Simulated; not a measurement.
**Magnetic state of hypothetical InFe3Bi from several starts**

Aim: find out whether hypothetical InFe3Bi carries moments, and which collinear order costs least.

Program: an electronic-structure code. Level of theory: PBE; plane-wave spin-polarised DFT, collinear, default PAW files, relaxation of atoms and cell. Results are calculated unless marked as measured.

Most raw output is cut from this account.

In doubt: warnings of the run leave room for a lower electronic state (step 5), so energies may not be the lowest and differences between runs may mislead.

**1. The structure**

The structure is cubic, space group Pm-3m (No. 221). The conventional cell has a = 4.147 Å, b = 4.147 Å, c = 4.147 Å, α = 90.00°, β = 90.00°, γ = 90.00°. In has 12 Fe at 2.93 Å nearest. Fe has 2 Bi at 2.07 Å and 8 Fe at 2.93 Å and 4 In at 2.93 Å nearest. Nearest to Bi lie 6 Fe at 2.07 Å. invented: InCo3N (Pm-3m) with Fe for Co, Bi for N. Farther neighbours are not listed.

**2. A first, coarse relaxation**

Cell and atoms are relaxed together, until forces and stress fall under their thresholds.

input.yaml

```yaml
crystal:
  lattice:
    - [4.14667, 0.0, 0.0]
    - [0.0, 4.14667, 0.0]
    - [0.0, 0.0, 4.14667]
  atoms:
    - { symbol: In, position: [0.0, 0.0, 0.0] }
    - { symbol: Fe, position: [0.5, 0.5, 0.0], spin: 2.8 }
    - { symbol: Fe, position: [0.5, 0.0, 0.5], spin: 2.8 }
    - { symbol: Fe, position: [0.0, 0.5, 0.5], spin: 2.8 }
    - { symbol: Bi, position: [0.5, 0.5, 0.5] }
magnetization:
  spin_polarized: true
kpoints:
  mp_grid: { grid: [6, 6, 6] }
hamiltonian:
  xc: pbe
scf:
  occupations: { method: fermi_dirac, width: 0.05 }
  lower_state_search: "off"
relax:
  adjacent_minimum: "off"
  f_tol: 0.05
  max_steps: 40
  cell: { stress_tol: 0.5 }
```

Launch:

```console
$ dft run input.yaml --threads 2 --pin off --max-ram 5120MiB --backend cpu --events-out ev --progress --plain --runs-dir out
```

The job ended after 51 s (2 threads of Arm Neoverse V2, shared host; peak memory 0.55 GiB; 100 s of CPU time).

Relaxation path:

```csv
step,energy less that of the first step (eV),largest force component (eV/Å),pressure (GPa),volume (Å³)
1,0.0000,0.0000,87.46,71.30
2,-4.3117,0.0000,43.52,82.25
3,-6.5322,0.0000,18.27,94.45
4,-7.2895,0.0000,3.51,105.77
5,-7.3131,0.0000,-1.35,109.52
6,-7.3181,0.0000,0.07,108.46
7*,-7.8417,0.0000,8.01,108.46
8,-8.0508,0.0000,4.23,114.06
9,-8.1450,0.0000,0.52,121.05
10,-8.1460,0.0000,0.05,122.11
11*,-8.1521,0.0000,0.04,122.11
```

Relaxation steps marked * repeat the geometry before them on a plane-wave basis chosen anew for their cell, so energy and pressure can jump there.

The run keeps the 48 symmetry operations that it works with, so distortions that break them were not tested.

```csv
cell as run,before,after,change
a (Å),4.147,4.961,+19.6 %
b (Å),4.147,4.961,+19.6 %
c (Å),4.147,4.961,+19.6 %
volume (Å³/atom),14.26,24.42,+71.3 %
```

Final coordinates:

```xyz
5
Lattice="4.9611 0.0000 0.0000 0.0000 4.9611 0.0000 0.0000 0.0000 4.9611" Properties=species:S:1:pos:R:3 pbc="T T T"
In    0.0000    0.0000    0.0000
Fe    2.4806    2.4806    0.0000
Fe    2.4806    0.0000    2.4806
Fe    0.0000    2.4806    2.4806
Bi    2.4806    2.4806    2.4806
```

The relaxation ends with a pressure of 0.04 GPa.

**3. Relaxing the structure**

This relaxation starts from the cell in which the run before ended, with a plane-wave basis chosen for that cell.

input.yaml, the sections that differ from step 2:

```yaml
crystal:
  lattice:
    - [4.96113195, 0.0, 0.0]
    - [0.0, 4.96113195, 0.0]
    - [0.0, 0.0, 4.96113195]
  atoms:
    - { symbol: In, position: [0.0, 0.0, 0.0] }
    - { symbol: Fe, position: [0.5, 0.5, 0.0], spin: 2.8 }
    - { symbol: Fe, position: [0.5, 0.0, 0.5], spin: 2.8 }
    - { symbol: Fe, position: [0.0, 0.5, 0.5], spin: 2.8 }
    - { symbol: Bi, position: [0.5, 0.5, 0.5] }
kpoints:
  mp_grid: { grid: [8, 8, 8] }
relax:
  adjacent_minimum: "off"
  f_tol: 0.01
  max_steps: 60
  cell: {}
# magnetization, hamiltonian, scf: as in step 2
```

Run time: 36 s. Hardware: 2 threads; peak memory 0.63 GiB; 71 s of CPU time.

Little changed from the start: no atom moved by 0.005 Å and no cell edge by 0.1 %.

**4. Run 1 (ferro +++)**

The density is converged from the given moments; the state reached depends on that start.

All moments start parallel, the simplest order.

Changes to input.yaml since step 3:

```diff
@@ -2,5 +2,5 @@
   lattice:
-    - [4.96113195, 0.0, 0.0]
-    - [0.0, 4.96113195, 0.0]
-    - [0.0, 0.0, 4.96113195]
+    - [4.96308872, 0.0, 0.0]
+    - [0.0, 4.96308872, 0.0]
+    - [0.0, 0.0, 4.96308872]
   atoms:
@@ -19,7 +19,6 @@
   occupations: { method: fermi_dirac, width: 0.05 }
-  lower_state_search: "off"
-relax:
-  adjacent_minimum: "off"
-  f_tol: 0.01
-  max_steps: 60
-  cell: {}
+checkpoint:
+  write: ground.run
+  compress: false
+  write_wavefunctions: false
+  write_every: 100000
```

Run time: 17 s. Hardware: 2 threads; peak memory 0.62 GiB.

Site moment by atom:

```csv
atom,site moment (μB)
In1,-0.07
Fe2,2.78
Fe3,2.78
Fe4,2.78
Bi5,-0.02
```

The run ends ferromagnetic, with moments up to 2.78 μB.

**5. Order 2, typed as antiferro q=(0,0,1/2) +−+−+−**

Wavevectors q are in fractions of the reciprocal vectors of the first cell as typed.

Now an order with opposed moments, at the same cutoff and smearing.

The cell is doubled to 10 atoms to hold this order.

input.yaml, the sections that differ from step 4:

```yaml
crystal:
  lattice:
    - [4.96308872, 0.0, 0.0]
    - [0.0, 4.96308872, 0.0]
    - [0.0, 0.0, 9.92617744]
  atoms:
    - { symbol: In, position: [0.0, 0.0, 0.0] }
    - { symbol: In, position: [0.0, 0.0, 0.5] }
    - { symbol: Fe, position: [0.5, 0.5, 0.0], spin: 2.8 }
    - { symbol: Fe, position: [0.5, 0.5, 0.5], spin: -2.8 }
    - { symbol: Fe, position: [0.5, 0.0, 0.25], spin: 2.8 }
    - { symbol: Fe, position: [0.5, 0.0, 0.75], spin: -2.8 }
    - { symbol: Fe, position: [0.0, 0.5, 0.25], spin: 2.8 }
    - { symbol: Fe, position: [0.0, 0.5, 0.75], spin: -2.8 }
    - { symbol: Bi, position: [0.5, 0.5, 0.25] }
    - { symbol: Bi, position: [0.5, 0.5, 0.75] }
kpoints:
  mp_grid: { grid: [8, 8, 4] }
# magnetization, hamiltonian, scf, checkpoint: as in step 4
```

Run time: 3.8 min. Hardware: 2 threads; peak memory 1.8 GiB; 7.6 min of CPU time.

Site moment by atom:

```csv
atom,site moment (μB)
In1,0.00
In2,0.00
Fe3,2.71
Fe4,-2.71
Fe5,2.70
Fe6,-2.70
Fe7,2.70
Fe8,-2.70
Bi9,-0.02
Bi10,0.02
```

The run ends antiferromagnetic, with moments up to 2.71 μB, 57.1 meV an atom above the first run in free energy.

**6. Start 3: antiferro q=(0,0,1/2) +−+−−+**

The cell is doubled to 10 atoms to hold this order.

Changes to input.yaml since step 5:

```diff
@@ -12,4 +12,4 @@
     - { symbol: Fe, position: [0.5, 0.0, 0.75], spin: -2.8 }
-    - { symbol: Fe, position: [0.0, 0.5, 0.25], spin: 2.8 }
-    - { symbol: Fe, position: [0.0, 0.5, 0.75], spin: -2.8 }
+    - { symbol: Fe, position: [0.0, 0.5, 0.25], spin: -2.8 }
+    - { symbol: Fe, position: [0.0, 0.5, 0.75], spin: 2.8 }
     - { symbol: Bi, position: [0.5, 0.5, 0.25] }
```

The job ended after 2.2 min (2 threads; peak memory 1.5 GiB).

Site moment by atom:

```csv
atom,site moment (μB)
In1,-0.01
In2,0.01
Fe3,2.74
Fe4,-2.74
Fe5,2.72
Fe6,-2.72
Fe7,-2.72
Fe8,2.72
Bi9,0.00
Bi10,0.00
```

The run ends antiferromagnetic, with moments up to 2.74 μB, 58.3 meV an atom above the first run in free energy.

**7. Order 4, typed as antiferro q=(0,1/2,1/2) +−+−+−**

This order needs a doubled cell of 10 atoms.

This run holds the same structure in another cell (b 4.963 → 9.926 Å, c 9.926 → 7.019 Å, α 90.0 → 45.0°).

input.yaml, the sections that differ from step 6:

```yaml
crystal:
  lattice:
    - [4.96308872, 0.0, 0.0]
    - [0.0, 9.92617744, 0.0]
    - [0.0, 4.96308872, 4.96308872]
  atoms:
    - { symbol: In, position: [0.0, 0.0, 0.0] }
    - { symbol: In, position: [0.0, 0.5, 0.0] }
    - { symbol: Fe, position: [0.5, 0.25, 0.0], spin: 2.8 }
    - { symbol: Fe, position: [0.5, 0.75, 0.0], spin: -2.8 }
    - { symbol: Fe, position: [0.5, 0.75, 0.5], spin: 2.8 }
    - { symbol: Fe, position: [0.5, 0.25, 0.5], spin: -2.8 }
    - { symbol: Fe, position: [0.0, 0.0, 0.5], spin: 2.8 }
    - { symbol: Fe, position: [0.0, 0.5, 0.5], spin: -2.8 }
    - { symbol: Bi, position: [0.5, 0.0, 0.5] }
    - { symbol: Bi, position: [0.5, 0.5, 0.5] }
kpoints:
  mp_grid: { grid: [8, 4, 8] }
# magnetization, hamiltonian, scf, checkpoint: as in step 6
```

It took 4.7 min on 2 threads; peak memory 2.6 GiB.

The run was cut off at the time limit after its SCF loop had closed; no result of it is taken.

**8. Ranking**

Lowest of the starts tried; no proof of the ground state. Ranking, by row:

```csv
typed order,final state,order kept,energy over the lowest (meV an atom),energy (meV a magnetic atom),largest moment (μB),net moment (μB a cell),atoms
ferro +++,ferromagnetic,yes,0,0,2.78,8.264,5
"antiferro q=(0,0,1/2) +-+-+-",antiferromagnetic,yes,57.09,95.15,2.711,0,10
"antiferro q=(0,0,1/2) +-+--+",antiferromagnetic,yes,58.33,97.21,2.741,0,10
```

**9. Check by the couplings**

Couplings from a run on the lowest state (constrained moments), for some of the shells:

```csv
pair,distance (Å),mean J (meV),range within the shell (meV)
Fe–Fe,3.51,8.49,0
Fe–Fe,4.96,1.27,1.9
Fe–Fe,6.08,0.465,0
Fe–Fe,7.02,1.27,2.9
Fe–Fe,7.85,-0.0353,0
Fe–Fe,8.60,0.372,0
Fe–Fe,9.29,0.387,0
Fe–Fe,9.93,-0.375,0.25
```

With E = −Σ J e·e over ordered pairs, summed pair by pair out to 10.53 Å, the orders cost (meV a magnetic atom):

```csv
typed order,self-consistent,from the couplings
ferro +++,0.0,0.0
"antiferro q=(0,0,1/2) +-+-+-",95.1,101.4
"antiferro q=(0,0,1/2) +-+--+",97.2,131.8
```

**10. Summary of results**

* lowest state found: ferromagnetic (typed ferro +++)
* largest site moment in that state: 2.78 μB
* net moment a cell in that state: 8.26 μB
* next state: antiferromagnetic, 95.1 meV a magnetic atom higher

In words: Of the runs that finished, the ferromagnetic state from the start «ferro +++» lies lowest, with moments up to 2.78 μB, 95 meV a magnetic atom below the next, an antiferromagnetic state. The moments on Fe change by no more than 4 % between the orders, so they keep their size. The couplings rank the orders as the self-consistent runs do; the largest miss is 34.6 meV, on an order at 97.2 meV. Not in the ranking, since the run did not finish: «antiferro q=(0,1/2,1/2) +−+−+−». Over both relaxations the volume changed by +71.5 %. The shortest Fe–Fe distance went from 2.93 to 3.51 Å.

What this leaves open: Only free energies at a smearing of 0.05 eV are compared; with states at the Fermi level the differences shift at zero width. Only the starts of this study were tried; further patterns, canted and longer-period orders are not in the ranking. The compound is invented; its stability against other structures was not tested.

[Logs and program files are shortened in this print: banners, set-up blocks, solver, clock and traceback lines can be left out without a mark of their own.]

[Logs are printed without paths, hosts, clocks, repeated set-up lines and the standing remarks that a program may print on its own settings, such as how far it seeks lower states.]

[Hosts, paths, dates, database ids (printed as entryN), source tags and the programs' standing remarks are cut or masked in the printed files.]

[Where a cell is said to come from a database of computed structures, the database is the Materials Project.]
